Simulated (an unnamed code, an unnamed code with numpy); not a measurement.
# GaN under biaxial strain, [001] free, part 3 of 3

How do the gap, the valleys and the masses of GaN change in a film strained to its substrate, grown along [001]? The cell was relaxed beforehand at this level; its volume lies 0.5 % over that of the starting entry.

unnamed code; DFT r2SCAN, scalar-relativistic, plane waves, PAW; PAW set soft_1.

So far, gap on the ground-state mesh (eV): step 2 (tighter thresholds) 2.35; step 10 (band edges, strain -1 %) 2.40; step 12 (band edges, strain +1 %) 2.24; step 14 (band edges, strain -1.5 %) 2.41; step 16 (band edges, strain +1.5 %) 2.17.

The database entry behind the starting cell differs from later determinations by our own check (about 0.3 % short, ideal inner coordinate), so it need not match the best structure at ambient conditions.

## Step 18: Band edges, strain -2 %

Contents of input.yaml:

```yaml
crystal:
  lattice:
    - [3.1195191676, 0.0, 0.0]
    - [-1.5597595838, 2.7015828468, 0.0]
    - [0.0, 0.0, 5.2330637149]
  atoms:
    - { symbol: Ga, position: [0.3333333333, 0.6666666667, 0.0016670924] }
    - { symbol: Ga, position: [0.6666666667, 0.3333333333, 0.5016670924] }
    - { symbol: "N", position: [0.3333333333, 0.6666666667, 0.3733329076] }
    - { symbol: "N", position: [0.6666666667, 0.3333333333, 0.8733329076] }
kpoints:
  mp_grid: { grid: [9, 9, 4] }
hamiltonian:
  xc: r2scan
  pseudopotentials: { kind: paw, paw: { folder: soft_1 } }
scf:
  occupations: { method: gaussian, width: 0.01 }
  n_extra_bands: 10
output:
  eigenvalues: true
  eigenstates:
    kpoints:
      - [0.0, 0.0, 0.0]
      - [0.003971895, -0.001985948, 0.0]
      - [0.0, 0.003439762, 0.0]
      - [0.0, 0.0, 0.006662944]
      - [0.002808554, 0.001028002, 0.0]
      - [0.002808554, -0.003836556, 0.0]
      - [0.002808554, -0.001404277, 0.004711413]
      - [0.002808554, -0.001404277, -0.004711413]
      [... 98 more points cut here ...]
basis:
  ecutwfc: 600.0
checkpoint:
  read: start.run
  write: ck
  compress: false
  write_wavefunctions: false
  write_every: 100000
```

Run with:

```console
dft run input.yaml --threads 4 --pin off --max-ram 9216MiB --backend cpu --events-out ev --progress --plain --runs-dir out
```

Numbers of over 12 decimals in the logs are rounded to 6 here.

What it wrote:

```text
[...]
Crystal: 4 atoms, lattice volume = 44.102 Å³
Basis set: ecut = 600 eV, 1497 PW (Γ), exchange–correlation on 100×100×180 points (64 copies of the dense FFT grid, shifted against one another)
Bands: 28, of which v1, the nominal top of the filled ones, is band 18 counted from 1 (17 counted from 0)
Symmetry: 12 space group operations
[...]
k-points: 36 of 324 (time reversal used)
[...]
--- Band table (eV; the first three rows and the last of 36) ---
  k-point 0: bands = [... 14 lower, 8.9908, 9.7732, 10.0171, 10.0171, 12.4421, 15.3415, 19.8763, 21.0314, ... 6 higher]
  k-point 1: bands = [... 14 lower, 9.1346, 9.1346, 9.8602, 9.8602, 13.6802, 15.3830, 19.4975, 20.1773, ... 6 higher]
  k-point 2: bands = [... 14 lower, 9.4908, 9.4908, 9.4908, 9.4908, 15.0439, 15.0439, 19.2106, 19.2106, ... 6 higher]
  k-point 35: bands = [... 14 lower, 5.5063, 5.5063, 8.2105, 8.2105, 16.9547, 16.9547, 17.7420, 17.7420, ... 6 higher]
[key lines of the parts left out:]
SCF converged after 2 iterations
Free energy (F): -8352.732332 eV
Fermi energy:    11.229625 eV
```

The job ended after 12 s (4 threads of Intel Xeon at 2.50GHz (Skylake/Cascade Lake), shared host; peak memory 0.53 GiB; 44 s of CPU time).

Principal masses from central differences at 0.008 and 0.03 1/Å; none where several bands meet, where no mass tensor could be fitted or where the gap at the point is too small for a parabola. Band extrema:

```csv
band,point,k1,k2,k3,valleys in the zone,degeneracy,E - E_VBM (eV),direct gap there (eV),m1 (m_e),m2 (m_e),m3 (m_e),DOS mass of one valley (m_e),conductivity mass (m_e),non-parabolicity (1/eV)
conduction,Γ,0,0,0,1,1,2.425,2.425,0.169,0.206,0.206,0.192,0.192,-
valence,Γ,0,0,0,1,2,0,2.425,-,-,-,-,-,-
```

The gap is 2.425 eV, +73 meV against the first member of the series.

## Step 19: Cell, strain +2 %

The cell differs from the one that the last finished run ended in (a 3.120 → 3.247 Å, b 3.120 → 3.247 Å, c 5.233 → 5.135 Å).

Contents of input.yaml:

```yaml
crystal:
  lattice:
    - [3.2468464806, 0.0, 0.0]
    - [-1.6234232403, 2.8118515344, 0.0]
    - [0.0, 0.0, 5.134905766]
  atoms:
    - { symbol: Ga, position: [0.3333333333, 0.6666666667, -0.000889747] }
    - { symbol: Ga, position: [0.6666666667, 0.3333333333, 0.499110253] }
    - { symbol: "N", position: [0.3333333333, 0.6666666667, 0.375889747] }
    - { symbol: "N", position: [0.6666666667, 0.3333333333, 0.875889747] }
kpoints:
  mp_grid: { grid: [9, 9, 4] }
hamiltonian:
  xc: r2scan
  pseudopotentials: { kind: paw, paw: { folder: soft_1 } }
scf:
  occupations: { method: gaussian, width: 0.02 }
output:
  forces: true
  stress: true
  eigenvalues: true
basis:
  ecutwfc: 600.0
relax:
  adjacent_minimum: "off"
  f_tol: 0.001
  max_steps: 60
```

What it wrote:

```text
[...]
Crystal: 4 atoms, lattice volume = 46.880 Å³
Basis set: ecut = 600 eV, 1581 PW (Γ), exchange–correlation on 108×108×180 points (64 copies of the dense FFT grid, shifted against one another)
Bands: 22, of which v1, the nominal top of the filled ones, is band 18 counted from 1 (17 counted from 0)
Symmetry: 12 space group operations
[...]
--- Relaxed structure (5 steps of the walk, 5 accepted, 0 SCFs on fresh bases) ---
  F+E_penalty+E_count = -8352.73677895 eV   max|allowed force component| = 2.034e-4 eV/Å
  atoms:
    - { symbol: Ga, position: [0.333333, 0.666667, -0.00318499] }
    - { symbol: Ga, position: [0.666667, 0.333333, 0.496815] }
    - { symbol: N, position: [0.333333, 0.666667, 0.378185] }
    - { symbol: N, position: [0.666667, 0.333333, 0.878185] }
[key lines of the parts left out:]
SCF converged after 2 iterations
Free energy (F): -8352.736779 eV
Fermi energy:    10.141593 eV
P = ⅓ Tr σ = -5.5429 GPa (-55.429 kbar)
```

It took 25 s on 4 threads; peak memory 0.51 GiB.

With a free strain of -0.94 %, built into this cell, the stress on the free axis is gone.

## Step 20: Band edges, strain +2 %

Contents of input.yaml:

```yaml
crystal:
  lattice:
    - [3.2468464806, 0.0, 0.0]
    - [-1.6234232403, 2.8118515344, 0.0]
    - [0.0, 0.0, 5.134905766]
  atoms:
    - { symbol: Ga, position: [0.3333333333, 0.6666666667, -0.0031849875] }
    - { symbol: Ga, position: [0.6666666667, 0.3333333333, 0.4968150125] }
    - { symbol: "N", position: [0.3333333333, 0.6666666667, 0.3781849875] }
    - { symbol: "N", position: [0.6666666667, 0.3333333333, 0.8781849875] }
kpoints:
  mp_grid: { grid: [9, 9, 4] }
hamiltonian:
  xc: r2scan
  pseudopotentials: { kind: paw, paw: { folder: soft_1 } }
scf:
  occupations: { method: gaussian, width: 0.01 }
  n_extra_bands: 10
output:
  eigenvalues: true
  eigenstates:
    kpoints:
      - [0.0, 0.0, 0.0]
      - [0.004134013, -0.002067007, 0.0]
      - [0.0, 0.003580161, 0.0]
      - [0.0, 0.0, 0.006537965]
      - [0.002923189, 0.001069961, 0.0]
      - [0.002923189, -0.00399315, 0.0]
      - [0.002923189, -0.001461594, 0.004623039]
      - [0.002923189, -0.001461594, -0.004623039]
      [... 98 more points cut here ...]
basis:
  ecutwfc: 600.0
checkpoint:
  read: start.run
  write: ck
  compress: false
  write_wavefunctions: false
  write_every: 100000
```

What it wrote:

```text
[...]
Crystal: 4 atoms, lattice volume = 46.880 Å³
Basis set: ecut = 600 eV, 1581 PW (Γ), exchange–correlation on 108×108×180 points (64 copies of the dense FFT grid, shifted against one another)
Bands: 28, of which v1, the nominal top of the filled ones, is band 18 counted from 1 (17 counted from 0)
Symmetry: 12 space group operations
[...]
k-points: 36 of 324 (time reversal used)
[...]
--- Band table (eV; the first three rows and the last of 36) ---
  k-point 0: bands = [... 14 lower, 7.8570, 8.9709, 8.9709, 9.0915, 11.1917, 13.3318, 19.0337, 19.1857, ... 6 higher]
  k-point 1: bands = [... 14 lower, 8.0137, 8.0137, 8.8017, 8.8017, 12.3956, 13.4895, 18.5744, 19.2602, ... 6 higher]
  k-point 2: bands = [... 14 lower, 8.4014, 8.4014, 8.4014, 8.4014, 13.4976, 13.4976, 18.1658, 18.1658, ... 6 higher]
  k-point 35: bands = [... 14 lower, 4.8753, 4.8753, 7.6992, 7.6992, 16.0715, 16.0715, 16.9543, 16.9543, ... 6 higher]
[key lines of the parts left out:]
SCF converged after 2 iterations
Free energy (F): -8352.736779 eV
Fermi energy:    10.141594 eV
```

Wall time 12 s (4 threads); peak memory 0.51 GiB.

Principal masses from central differences at 0.008 and 0.03 1/Å; none where several bands meet, where no mass tensor could be fitted or where the gap at the point is too small for a parabola. Band extrema:

| band | point | k1 | k2 | k3 | valleys in the zone | degeneracy | E - E_VBM (eV) | direct gap there (eV) | m1 (m_e) | m2 (m_e) | m3 (m_e) | DOS mass of one valley (m_e) | conductivity mass (m_e) | non-parabolicity (1/eV) |
| --- | --- | --- | --- | --- | --- | --- | --- | --- | --- | --- | --- | --- | --- | --- |
| conduction | Γ | 0 | 0 | 0 | 1 | 1 | 2.1 | 2.1 | 0.165 | 0.172 | 0.172 | 0.17 | 0.17 | - |
| valence | Γ | 0 | 0 | 0 | 1 | 1 | 0 | 2.1 | 0.149 | 2 | 2 | 0.843 | 0.39 | - |

The gap is 2.100 eV, -252 meV against the first member of the series.

## Step 21: The series

This step: DFT r2SCAN, scalar-relativistic, plane waves, PAW; PAW set soft_1 (unnamed code with numpy post-processing).

In-plane strain imposed, axis 001 free. Series, by row:

```
imposed strain  strain of the first free axis  strain of the second free axis  pressure (GPa)  volume (Å³/atom)  gap (eV)  VBM  CBM  electron conductivity mass (m_e)  hole conductivity mass (m_e)  next valence level below the top (eV)
         -0.02                        0.00955                               -            6.45             11.03     2.425    Γ    Γ                             0.192                          1.37                                      -
        -0.015                        0.00712                               -            4.76             11.11     2.414    Γ    Γ                             0.189                           1.4                                      -
         -0.01                        0.00474                               -            3.11              11.2     2.397    Γ    Γ                             0.187                          1.42                                      -
        -0.005                        0.00237                               -            1.53             11.29     2.377    Γ    Γ                             0.184                          1.48                                  0.083
             0                              0                               -               0             11.37     2.352    Γ    Γ                             0.182                          1.54                                      -
         0.005                       -0.00237                               -           -1.47             11.46     2.317    Γ    Γ                             0.179                             -                                 0.0078
          0.01                       -0.00474                               -           -2.88             11.54     2.244    Γ    Γ                             0.176                             -                                 0.0487
         0.015                       -0.00704                               -           -4.24             11.63     2.172    Γ    Γ                             0.173                         0.395                                 0.0858
          0.02                       -0.00938                               -           -5.54             11.72       2.1    Γ    Γ                              0.17                          0.39                                      -
```

## Step 22: Outcome

- strain -2 %: gap 2.425 eV, electron conductivity mass 0.192 mₑ
- strain -1.5 %: gap 2.414 eV, electron conductivity mass 0.189 mₑ
- strain -1 %: gap 2.397 eV, electron conductivity mass 0.187 mₑ
- strain -0.5 %: gap 2.377 eV, electron conductivity mass 0.184 mₑ
- strain +0 %: gap 2.352 eV, electron conductivity mass 0.182 mₑ
- strain +0.5 %: gap 2.317 eV, electron conductivity mass 0.179 mₑ
- strain +1 %: gap 2.244 eV, electron conductivity mass 0.176 mₑ
- strain +1.5 %: gap 2.172 eV, electron conductivity mass 0.173 mₑ
- strain +2 %: gap 2.100 eV, electron conductivity mass 0.17 mₑ

**Reading.** Under compression the gap changes by +36 meV for each per cent of compression (line through 5 points, worst residual 4 meV). Under tension the gap changes by -130 meV for each per cent of tension (line through 5 points, worst residual 15 meV). At small strain the free axis responds with -0.47 times the imposed strain, which is −2C13/C33 for this axis. The structure type is kept, and no dislocations or phase changes relieve the strain. Valleys keep the names that they have in the unstrained crystal. Masses in the series are curvatures where the edge is a single band and thermal averages where it is degenerate or crowded, so they are not all alike in kind. Semilocal functionals usually give gaps that are too small, and light masses that are too light along with them. Spin–orbit coupling is left out, which can shift and split bands of the heavier elements. The PAW files were made for PBE, whichever functional acts on the valence electrons.

[Launcher and loader lines and one remark on files are left out of these logs.]

[Logs are printed without paths, hosts, clocks, repeated set-up lines and the standing remarks that a program may print on its own settings, such as how far it seeks lower states.]

[Hosts, paths, dates, database ids (printed as entryN), source tags and the programs' standing remarks are cut or masked in the printed files.]
